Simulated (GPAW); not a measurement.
# Angle-resolved view of the (100) face of fcc Ca (6-atom slab), part 2 of 2

Wanted: the bands by layer, the work function or ionisation potential, and valence spectra of the (100) face of fcc Ca (6-atom slab).

GPAW 26.7.0; DFT, PBEsol, PAW datasets of GPAW, plane waves, scalar-relativistic.

So far, work function, upper face (eV): step 2 (relaxation) 2.79.

### 3. Bands by layer

The main run: bands along the zone's path, each state's share in the top and middle regions, the DOS and the planar potential.

Contents of run.py:

```python
import json
import numpy as np
from ase import Atoms
from ase.parallel import paropen
from gpaw import GPAW, PW, FermiDirac, Mixer, MixerDif, setup_paths

setup_paths.insert(0, '.')
atoms = Atoms(['Ca', 'Ca', 'Ca', 'Ca', 'Ca', 'Ca'],
              cell=[[3.951596, 0.0, 0.0], [-3.951596, 3.951596, 0.0], [0.0, 0.0, 29.971]],
              scaled_positions=[[1.0, 1.0, 0.722107], [1.0, 0.5, 0.635299], [1.0, 1.0, 0.546615], [1.0, 0.5, 0.453385], [1.0, 1.0, 0.364735], [1.0, 0.5, 0.277898]],
              pbc=(True, True, True))
params = dict(mode=PW(420),
              xc='PBEsol',
              kpts={'size': (14, 14, 1), 'gamma': True},
              occupations=FermiDirac(0.05),
              nbands=-15,
              maxiter=200,
              txt='gs.txt',
              mixer=Mixer(0.05, 8, 80))
atoms.calc = calc = GPAW(**params)
atoms.get_potential_energy()
ef = calc.get_fermi_level()
nk, ns = len(calc.get_ibz_k_points()), calc.get_number_of_spins()
out = dict(free=atoms.get_potential_energy(force_consistent=True), ef=ef, nel=calc.get_number_of_electrons(), cell=atoms.cell[:], frac=atoms.get_scaled_positions(wrap=False),
           eig=[[calc.get_eigenvalues(k, s) for k in range(nk)] for s in range(ns)], forces=atoms.get_forces(apply_constraint=False))
out['v'] = calc.get_electrostatic_potential().mean(axis=(0, 1))
out['site_potential'] = calc.get_atomic_electrostatic_potentials()
dos = calc.dos(shift_fermi_level=False)
e = ef + np.arange(-30, 12, 0.05)
out['e'], out['dos'] = e - ef, dos.raw_dos(e, width=0.15)
kpts = [[0.5, 0.0, 0.0], [0.458333, 0.0, 0.0], [0.416667, 0.0, 0.0], [0.375, 0.0, 0.0], ..., [0.027778, 0.027778, 0.0]]  # list cut here
bands = calc.fixed_density(kpts=kpts, symmetry='off', txt='bands.txt', convergence={'bands': -3})
out['band_e'] = [[bands.get_eigenvalues(k, s) for k in range(len(kpts))] for s in range(ns)]
bands.write('bands.gpw', mode='all')
with paropen('out.json', 'w') as f:
    json.dump(out, f, default=lambda a: a.tolist())
```

Run with:

```
> gpaw-setup -f PBEsol Ca > setup.log
> OMP_NUM_THREADS=1 mpirun -n 4 gpaw python run.py > run.log
```

Numbers of over 12 decimals in the logs are rounded to 6 here.

The program printed:

```text
__  _  _
 | _ |_)|_||  |
 |__||  | ||/\| - 26.7.0

units:  Angstrom and eV
cores:  4
OpenMP: True

Versions:

Paths:

Git-hashes:

OMP_NUM_THREADS: 1

Environment variables:
  GPAW_CPUPY:          False
  GPAW_DEBUG:          False
  GPAW_MPI_BACKEND:    cgpaw
  GPAW_MPI_OPTIONS:    None
  GPAW_NO_C_EXTENSION: False
  GPAW_NO_GPU_MPI:     False
  GPAW_TRACE:          False
  GPAW_USE_GPUS:       False

Input parameters:
  mode=PW(ecut=420.0),
  kpts=MonkhorstPack(size=(14, 14, 1), gamma=True),
  maxiter=200,
  mixer=Pulay(name='pulay', nmaxold=8, beta=0.05, weight=80, sigma=0.015, g_ss=None),
  nbands=-15,
  occupations=Occupations(name='fermi-dirac', width=0.05, fixmagmom=False),
  xc=XC(name='PBEsol')

Diagonalizing LCAO Hamiltonian
Converting LCAO to pw mode

         Ca

            Ca

         Ca

            Ca

         Ca

            Ca

Atoms  # Å, Bohr magnetons
|   | symbol |        x |        y |         z |    initial magnetic moments |
|---|--------|----------|----------|-----------|-----------------------------|
| 0 |     Ca | 0.000000 | 3.951596 | 21.642269 | ( 0.0000,  0.0000,  0.0000) |
| 1 |     Ca | 1.975798 | 1.975798 | 19.040546 | ( 0.0000,  0.0000,  0.0000) |
| 2 |     Ca | 0.000000 | 3.951596 | 16.382598 | ( 0.0000,  0.0000,  0.0000) |
| 3 |     Ca | 1.975798 | 1.975798 | 13.588402 | ( 0.0000,  0.0000,  0.0000) |
| 4 |     Ca | 0.000000 | 3.951596 | 10.931473 | ( 0.0000,  0.0000,  0.0000) |
| 5 |     Ca | 1.975798 | 1.975798 |  8.328881 | ( 0.0000,  0.0000,  0.0000) |

Unit cell  # Å
| periodic |         x |        y |         z |   lengths |     angles |
|----------|-----------|----------|-----------|-----------|------------|
|      yes |  3.951596 | 0.000000 |  0.000000 |  3.951596 |  90.000000 |
|      yes | -3.951596 | 3.951596 |  0.000000 |  5.588401 |  90.000000 |
|      yes |  0.000000 | 0.000000 | 29.971000 | 29.971000 | 135.000000 |

Number of symmetries: 4
Symmetry operations  # r_c * U_cc + t_c -> r_c
|   | kind |            matrix            |
|---|------|------------------------------|
| 0 |  σ   |  1, 1, 0,  0,-1, 0,  0, 0, 1 |
| 1 |  E   |  1, 0, 0,  0, 1, 0,  0, 0, 1 |
| 2 |  C2  | -1, 0, 0,  0,-1, 0,  0, 0, 1 |
| 3 |  σ   | -1,-1, 0,  0, 1, 0,  0, 0, 1 |

BZ-sampling:
  Number of BZ points: 196
  Number of IBZ points: 57

  Monkhorst-Pack size: [14, 14, 1]
  Monkhorst-Pack shift: [0.035714, 0.035714, 0.0]

K-points  # in reciprocal-cell coordinates
|     |                                coordinates |     weight |
|-----|--------------------------------------------|------------|
|   0 | (  0.00000000,   0.00000000,   0.00000000) | 0.00510204 |
|   1 | (  0.07142857,  -0.14285714,   0.00000000) | 0.01020408 |
|   2 | (  0.07142857,  -0.07142857,   0.00000000) | 0.02040816 |
|   3 | (  0.07142857,   0.00000000,   0.00000000) | 0.01020408 |
|   4 | (  0.14285714,  -0.28571429,   0.00000000) | 0.01020408 |
|   5 | (  0.14285714,  -0.21428571,   0.00000000) | 0.02040816 |
|   6 | (  0.14285714,  -0.14285714,   0.00000000) | 0.02040816 |
|   7 | (  0.14285714,  -0.07142857,   0.00000000) | 0.02040816 |
|   8 | (  0.14285714,   0.00000000,   0.00000000) | 0.01020408 |
|   9 | (  0.21428571,  -0.42857143,   0.00000000) | 0.01020408 |
| ... |                                            |            |
|  56 | (  0.50000000,   0.50000000,   0.00000000) | 0.01020408 |

Plane wave coefficients: 9211
Cutoff: 420.0 eV

Spin-components: 1 (collinear spins)
Bands:           45
Projectors:      30
Spin-degeneracy: 2
Datatype:        complex128

  Storage: CPU
  Wave functions: 376_459_920 bytes (94_114_980 per core)
  Projectors: 167_315_520 bytes (41_828_880 per core)

Parallelization:
  kpt:    4
  domain: 1
  band:   1

Density:
  Valence electrons: 60.0
  Components: 1
  Grid points: [ 27  27 144]
  Charge: 0.0  # |e|

Potential:
  Grid points: [ 27  27 144]

species:
  Ca:
    name:    Calcium
    Z:       20.0
    valence: 10
    core:    10
    charge:  0.0  # [|e|]
    compensation charges:
      type: gauss
      rc: 0.37  # [Å]
      lmax: 2
    cutoffs:
      filter: 2.10  # [Å]
      core: 1.17  # [Å]
    projectors
    | kind |    occ | energy [eV] | rcut [Å] |
    |------|--------|-------------|----------|
    |   3s |  2.000 |     -46.952 |    1.175 |
    |   4s |  2.000 |      -3.764 |    1.175 |
    |   3p |  6.000 |     -27.950 |    1.154 |
    |    p |        |      -0.738 |    1.154 |
    |    d |        |       0.000 |    0.937 |

    Using partial waves for Ca as LCAO basis

Reference energy: -110925.315476  # eV

eigensolver:
  PPCG
  Converge bands: occupied
  niter=2

density mixing:
  Pulay-Mixer
  Linear mixing parameters: 0.05
  Old densities: 8
  Fourier metric: weight=80, sigma=0.015

occupation numbers:
  Fermi-Dirac:
    width: 0.0500  # eV

poisson solver:
  ecut: 3360.0  # eV

xc functional:
  name: PBEsol with 2 nearest neighbor stencil

Initialization done in: 3.402 s

convergence criteria:
- Maximum [total energy] change in last 3 cyles: 0.0005 eV / valence electron
- Maximum integral of absolute [dens]ity change: 0.0001 electrons / valence electron
- Maximum integral of absolute [eigenst]ate change: 4e-08 eV^2 / valence electron
maximum number of iterations: 200

SCF iterations
|iter     |     time |      energy | eigst |  dens |
|---------|----------|-------------|-------|-------|
|iter:   1|       0s |   -8.885708 | +0.72 |       |
|iter:   2|      17s |  -11.651573 | -0.42 | -1.52 |
|iter:   3|      33s |  -12.447693 | -1.08 | -1.52 |
|iter:   4|      50s |  -12.667409 | -1.63 | -1.48 |
|iter:   5|      67s |  -12.755015 | -2.18 | -1.47 |
|iter:   6|      84s |  -12.864375 | -2.68 | -1.47 |
|iter:   7|     101s |  -12.735693 | -2.91 | -1.45 |
|iter:   8|     118s |  -14.077790 | -2.33 | -1.47 |
|iter:   9|     135s |  -12.310224 | -1.88 | -1.21 |
|iter:  10|     151s |  -12.454226 | -2.97 | -1.74 |
|iter:  11|     168s |  -12.315356 | -2.75 | -1.62 |
|iter:  12|     185s |  -12.321345 | -3.18 | -1.81 |
|iter:  13|     202s |  -12.337158c| -3.32 | -1.99 |
|iter:  14|     218s |  -12.340724c| -4.02 | -2.06 |
|iter:  15|     236s |  -12.344928c| -3.99 | -2.05 |
|iter:  16|     252s |  -12.338875c| -4.50 | -2.12 |
|iter:  17|     269s |  -12.326045c| -4.03 | -2.22 |
|iter:  18|     286s |  -12.326081c| -4.65 | -2.60 |
|iter:  19|     303s |  -12.326200c| -5.10 | -2.76 |
|iter:  20|     319s |  -12.326251c| -5.54 | -2.93 |
|iter:  21|     337s |  -12.326350c| -5.47 | -3.04 |
|iter:  22|     353s |  -12.326289c| -5.99 | -3.23 |
|iter:  23|     370s |  -12.326302c| -7.00 | -3.33 |
|iter:  24|     387s |  -12.326302c| -7.52c| -3.40 |
|iter:  25|     404s |  -12.326312c| -6.81 | -3.41 |
|iter:  26|     421s |  -12.326312c| -7.10 | -3.71 |
|iter:  27|     428s |  -12.326312c| -7.48c| -4.14c|

Converged in 27 steps
SCF loop duration: 444.598 s (16.467 s/step)
Energy contributions relative to reference atoms: (reference = -110925.315476)

Energy contributions:
  Kinetic:          -1.786839
  Coulomb:          14.279361
  Zero:             -2.994390
  External:          0.000000
  Xc:              -21.790121
  Entropy:          -0.068647
  Spinorbit:         0.000000
  ----------------------------
  Free energy:     -12.360635
  Extrapolated:    -12.326312

dipole moment: (-39.302135, -39.302006, 0.000114)  # |e|*Ang

Fermi level: 0.571
Eigenvalues  # (at kpt = [0.000, 0.000, 0.000])
| band index |      eig [eV] | occ [0-2] |
|------------|---------------|-----------|
|          0 |       -41.846 |     2.000 |
|        ... |               |           |
|         22 |       -22.199 |     2.000 |
|         23 |       -22.199 |     2.000 |
|         24 |        -3.353 |     2.000 |
|         25 |        -3.027 |     2.000 |
|         26 |        -2.423 |     2.000 |
|         27 |        -1.674 |     2.000 |
|         28 |        -0.829 |     2.000 |
|         29 |        -0.135 |     2.000 |
|         30 |         1.097 |     0.000 |
|         31 |         1.107 |     0.000 |
|         32 |         1.125 |     0.000 |
|         33 |         1.209 |     0.000 |
|         34 |         1.538 |     0.000 |
|         35 |         1.931 |     0.000 |
|         36 |         1.957 |     0.000 |
|         37 |         2.476 |     0.000 |
|        ... |               |           |
|         44 |         3.004 |     0.000 |

No gap
No difference between direct/indirect transitions

Forces  # eV/Ang
|       x |        y |        z |
|---------|----------|----------|
| 0.00000 |  0.00000 | -0.01342 |  # Ca   0
| 0.00000 |  0.00000 |  0.00558 |  # Ca   1
| 0.00000 |  0.00000 | -0.11469 |  # Ca   2
| 0.00000 | -0.00000 |  0.11485 |  # Ca   3
| 0.00000 | -0.00000 | -0.00535 |  # Ca   4
| 0.00000 |  0.00000 |  0.01288 |  # Ca   5

Force computation time: 0.859  # s

timing:  # [seconds]
  Total:  1728.413  # ━━━━━━━━━━━━━━━━━━━━━━━━━━━━━━━━━━━━━━━━━━━━━━━━━━━━━━━
  Init:      2.981  #
  SCF:     444.598  # ━━━━━━━━━━━━━━
  Forces:    0.859  #

Max RSS: 539.645  # MiB
```

The job ended after 29 min (4 MPI ranks of Arm Neoverse V1, shared host; 1.9 h of CPU time).

This step gave:

| Quantity | Value |
| --- | --- |
| free energy | -12.36 eV |
| Fermi energy | 0.5708 eV |
| work function, upper face | 2.794 eV |
| work function, lower face | 2.794 eV |
| DOS at the Fermi level | 8.196 states/eV/cell |

A(k,E), total over k along the path and E. Zero: Fermi level.

Values in eV⁻¹, 12 rows by 16 columns, each cell a mean:
```
 4.1  6.5  6.1  4.2  4.0  4.7  4.0  4.0  6.4  7.0  6.6  5.6  4.3  4.0  4.7  4.0
10.0  7.3  4.6  4.1  4.2  4.3  4.2  4.4  5.4  6.7  5.1  4.6  4.2  4.2  4.3  4.2
 4.9  2.9  1.8  1.3  1.2  2.1  2.8  2.6  3.6  3.6  4.2  2.1  1.4  1.2  2.1  2.8
 0.9  2.1  1.4  1.4  1.4  1.4  3.6  4.6  2.0  2.5  2.9  1.5  1.4  1.4  1.4  3.6
 0.2  1.4  1.6  1.3  1.2  1.4  2.0  1.7  2.0  0.9  1.1  1.7  1.3  1.2  1.4  2.0
 0.1  0.3  1.9  1.4  1.4  1.9  0.6  0.2  0.2  0.2  0.2  1.8  1.4  1.4  1.9  0.6
 0.1  0.1  0.7  2.0  1.9  1.2  0.1  0.1  0.1  0.1  0.1  0.6  2.0  1.9  1.2  0.1
 0.0  0.0  0.1  0.5  0.7  0.1  0.1  0.1  0.1  0.0  0.0  0.1  0.5  0.7  0.1  0.1
 0.0  0.0  0.1  0.1  0.1  0.1  0.0  0.0  0.0  0.0  0.0  0.0  0.1  0.1  0.1  0.0
 0.0  0.0  0.0  0.0  0.0  0.0  0.0  0.0  0.0  0.0  0.0  0.0  0.0  0.0  0.0  0.0
 0.0  0.0  0.0  0.0  0.0  0.0  0.0  0.0  0.0  0.0  0.0  0.0  0.0  0.0  0.0  0.0
 0.0  0.0  0.0  0.0  0.0  0.0  0.0  0.0  0.0  0.0  0.0  0.0  0.0  0.0  0.0  0.0
```
Columns: k along the path (Å⁻¹) from 0 to 4.49 (not evenly spaced); rows upwards: E (eV) from -7.7 to 1.50.

A(k,E), top over k along the path and E. Zero: Fermi level.

Ten even steps from '0' (0.00 eV⁻¹) to '9' (1.87 eV⁻¹), each cell a mean:
```
145443333345445866887533333454
247887555675555577656775556755
998767899854555567655578997545
654221111134555444444311111345
442211100112222322443211001122
122111111112334212332111111123
002111111112443222222111111124
001111111112222221002111111122
000121211211000100001211111110
000012111121000000000121111210
000011222110000000000112221100
000001111100000000000011111000
000000111000000000000001110000
000000000000000000000000000000
000000000000000000000000000000
000000000000000000000000000000
000000000000000000000000000000
000000000000000000000000000000
000000000000000000000000000000
000000000000000000000000000000
000000000000000000000000000000
000000000000000000000000000000
```
Columns: k along the path (Å⁻¹) from 0 to 4.49 (not evenly spaced); rows upwards: E (eV) from -7.7 to 1.50.

A(k,E), middle over k along the path and E. Zero: Fermi level.

Ten even steps from '0' (0.00 eV⁻¹) to '9' (1.90 eV⁻¹), each cell a mean:
```
123464444443222344664444444432
999864333333223478545443333332
986432222232333345543322222323
543310000023333443333210001233
442111100112111222332111001121
122111111111222212341111111122
002101111101343221221011111013
001110000001232112111100000013
000110000011101110001100000111
000111000111000000001110001110
000011122110000000000112121100
000001000110000000000010001100
000000111100000000000001111000
000000010000000000000000100000
000000000000000000000000000000
000000000000000000000000000000
000000000000000000000000000000
000000000000000000000000000000
000000000000000000000000000000
000000000000000000000000000000
000000000000000000000000000000
000000000000000000000000000000
```
Columns: k along the path (Å⁻¹) from 0 to 4.49 (not evenly spaced); rows upwards: E (eV) from -7.7 to 1.50.

Peaks of A(k,E) at the labelled points: for each region the eleven nearest the zero at most, each over 6 % of that point's highest, and the highest may be left out; weight and spread sum the levels within three half widths or 0.3 eV, so near peaks share levels. Peaks of the spectral function, the first 40 of 88 rows:

```csv
point,weight on,E (eV),A (1/eV),weight near the peak,rms spread of levels (eV)
"(½,0)",total,-0.36,6.468,4,0.115
"(½,0)",total,-0.16,7.111,6,0.221
"(½,0)",total,0.16,7.541,8,0.283
"(½,0)",total,0.58,16.33,12,0.203
"(½,0)",top,-0.16,1.279,1.035,0.202
"(½,0)",top,0.16,1.527,1.967,0.275
"(½,0)",top,0.52,2.564,1.61,0.174
"(½,0)",middle,-0.38,1.129,0.499,0.065
"(½,0)",middle,0.16,1.235,0.466,0.115
"(½,0)",middle,0.74,3.165,1.947,0.089
Γ,total,-3.92,2.603,2,0.163
Γ,total,-3.6,2.685,2,0.163
Γ,total,-3,2.439,1,0
Γ,total,-2.24,2.377,1,0
Γ,total,-1.4,2.407,1,0
Γ,total,-0.7,2.438,1,0
Γ,total,0.56,8.426,5,0.166
Γ,total,0.96,3.928,7,0.358
Γ,total,1.38,5.223,3,0.191
Γ,top,-3.6,0.484,0.267,0.145
Γ,top,-3,0.599,0.254,0
Γ,top,-2.24,0.57,0.243,0
Γ,top,-1.4,0.486,0.202,0
Γ,top,-0.7,0.334,0.122,0
Γ,top,0.56,2.57,1.481,0.153
Γ,top,1.38,0.771,0.497,0.205
Γ,middle,-3.92,0.584,0.28,0.079
Γ,middle,-3,0.593,0.265,0
Γ,middle,-2.24,0.207,0.075,0
Γ,middle,-1.4,0.387,0.163,0
Γ,middle,-0.7,0.455,0.195,0
Γ,middle,0.56,0.59,0.505,0.211
Γ,middle,0.98,0.786,0.898,0.328
Γ,middle,1.36,1.038,0.692,0.197
"(0,½)",total,-1.32,6.667,6,0.222
"(0,½)",total,-0.98,5.517,4,0.168
"(0,½)",total,-0.04,5.195,4,0.203
"(0,½)",total,0.36,5.49,6,0.344
"(0,½)",total,0.8,5.367,4,0.219
"(0,½)",total,1.32,5.257,2,0
```

The planar mean, electrostatic potential oscillates, so the rows of the table below give means over windows of 2.65 Å about each position, cut where the curve ends. Its maxima inside the range that stand out by 2 % of the span (Å: eV): 9.7: 0.370, 12.3: 0.455, 15.0: 0.833, 17.7: 0.457, 20.3: 0.367. Its minima: 8.3: -9.82, 10.9: -9.40, 13.6: -9.45, 16.3: -9.45, 19.0: -9.40, 21.6: -9.82.

From the Fermi level. Planar mean, electrostatic potential against z; means over each step:

z (Å), planar mean, electrostatic potential (eV) and a bar from the least value:
```
     1.32       2.79 ##############################
     3.97       2.78 ##############################
     6.62       0.81 #####################
     9.27      -3.60 
    11.92      -3.33 #
    14.57      -2.94 ###
    17.22      -3.36 #
    19.87      -3.46 #
    22.52      -2.52 #####
    25.17       2.71 ##############################
    27.82       2.79 ##############################
```

The DOS has structure finer than the step of the table below, so its rows give means over 0.5 eV, whole bins alone (the curve runs from -24 to 1.4 eV). Peaks (eV: height): -23.50: 42.3, -22.90: 66.7, 0.80: 17.4.

DOS against E, zero at the Fermi level; means over each step:

```csv
E (eV),DOS (states/eV/cell)
-23.5,23.0
-23.0,39.0
-22.5,9.51
-22.0,0
-21.5,0
-21.0,0
-20.5,0
-20.0,0
-19.5,0
-19.0,0
-18.5,0
-18.0,0
-17.5,0
-17.0,0
-16.5,0
-16.0,0
-15.5,0
-15.0,0
-14.5,0
-14.0,0
-13.5,0
-13.0,0
-12.5,0
-12.0,0
-11.5,0
-11.0,0
-10.5,0
-10.0,0
-9.5,0
-9.0,0
-8.5,0
-8.0,0
-7.5,0
-7.0,0
-6.5,0
-6.0,0
-5.5,0
-5.0,0
-4.5,1.5e-4
-4.0,0.212
-3.5,0.989
-3.0,1.53
-2.5,2.02
-2.0,2.74
-1.5,3.32
-1.0,4.46
-0.5,5.28
0.0,7.21
0.5,13.1
1.0,12.6
```

Electrostatic potential energy averaged over the atom's compensation charge by atom:

```csv
atom,electrostatic potential energy averaged over the atom's compensation charge (eV)
Ca1,-89.6
Ca2,-88.9
Ca3,-89.0
Ca4,-89.0
Ca5,-88.9
Ca6,-89.6
```

States with weight above 0.08 nearest the zero at (½,0) of the zone, within the window kept, -3.9 to 1.5 eV (levels that the program groups as degenerate share a row):

```csv
E (eV),"weight, total","weight, top","weight, middle"
-0.39,2.00,0.16,0.46
-0.16,2.00,0.41,0.04
0.15,2.00,0.47,0.41
0.51,4.00,1.09,0.01
0.62,2.00,0.00,0.80
0.67,2.00,0.03,0.13
0.80,2.00,0.02,1.00
```

States with weight above 0.08 nearest the zero at Γ of the zone, within the window kept, -3.9 to 1.5 eV (levels that the program groups as degenerate share a row):

```csv
E (eV),"weight, total","weight, top","weight, middle"
-2.25,1.00,0.24,0.07
-1.40,1.00,0.20,0.16
-0.71,1.00,0.12,0.20
0.53,1.00,0.41,0.02
0.54,1.00,0.15,0.16
0.55,1.00,0.41,0.02
0.64,1.00,0.28,0.02
0.97,1.00,0.23,0.28
1.36,1.00,0.09,0.26
1.39,1.00,0.17,0.16
```

States with weight above 0.08 nearest the zero at (0,½) of the zone, within the window kept, -3.9 to 1.5 eV (levels that the program groups as degenerate share a row):

```csv
E (eV),"weight, total","weight, top","weight, middle"
-1.50,2.00,0.14,0.48
-1.30,2.00,0.32,0.11
-0.97,2.00,0.47,0.40
-0.04,2.00,0.44,0.23
0.37,2.00,0.46,0.39
0.80,2.00,0.54,0.22
1.32,2.00,0.40,0.31
```

States with weight above 0.08 nearest the zero at (½,½) of the zone, within the window kept, -3.9 to 1.5 eV (levels that the program groups as degenerate share a row):

```csv
E (eV),"weight, total","weight, top","weight, middle"
-1.50,2.00,0.14,0.48
-1.30,2.00,0.32,0.11
-0.97,2.00,0.47,0.40
-0.04,2.00,0.44,0.23
0.37,2.00,0.46,0.39
0.80,2.00,0.54,0.22
1.32,2.00,0.40,0.31
```

The largest force component on a free atom is 0.013 eV/Å, so the atoms are at rest for these settings too.

### 4. Outcome

```json
{
 "work function": "2.79 eV",
 "states held at the top": "0.53 eV at Γ (41 % on each face); 0.55 eV at Γ (41 % on each face)"
}
```

In words: The Fermi level of the (100) face of fcc Ca (6-atom slab) lies 2.79 eV below the vacuum. 2 levels of weight over 0.3 between −3.0 and 1.6 eV at the labelled points keep to the outer layers (over 36 % in the top region, under 6 % in the middle), as surface states do (in so thin a slab a quantum-well level with a node in the middle can look the same); of these the nearest to the zero is at 0.53 eV (Γ), an empty state that only inverse or two-photon photoemission would see. Small or evenly spaced maxima in the DOS and spectra can be ripples of the k-mesh or the slab's few quantum-well levels. The slab's own atoms span 13.3 Å, so bulk bands appear as a few quantum-well levels, and states of the two faces can mix.

[Logs are printed without paths, hosts, clocks, repeated set-up lines and the standing remarks that a program may print on its own settings, such as how far it seeks lower states.]

[Hosts, paths, dates, database ids (printed as entryN), source tags and the programs' standing remarks are cut or masked in the printed files.]

[Maps of the electrostatic potential energy from the unnamed code leave out the sawtooth potential of an applied field or a dipole correction, so their vacuum need not be flat; work functions include it.]
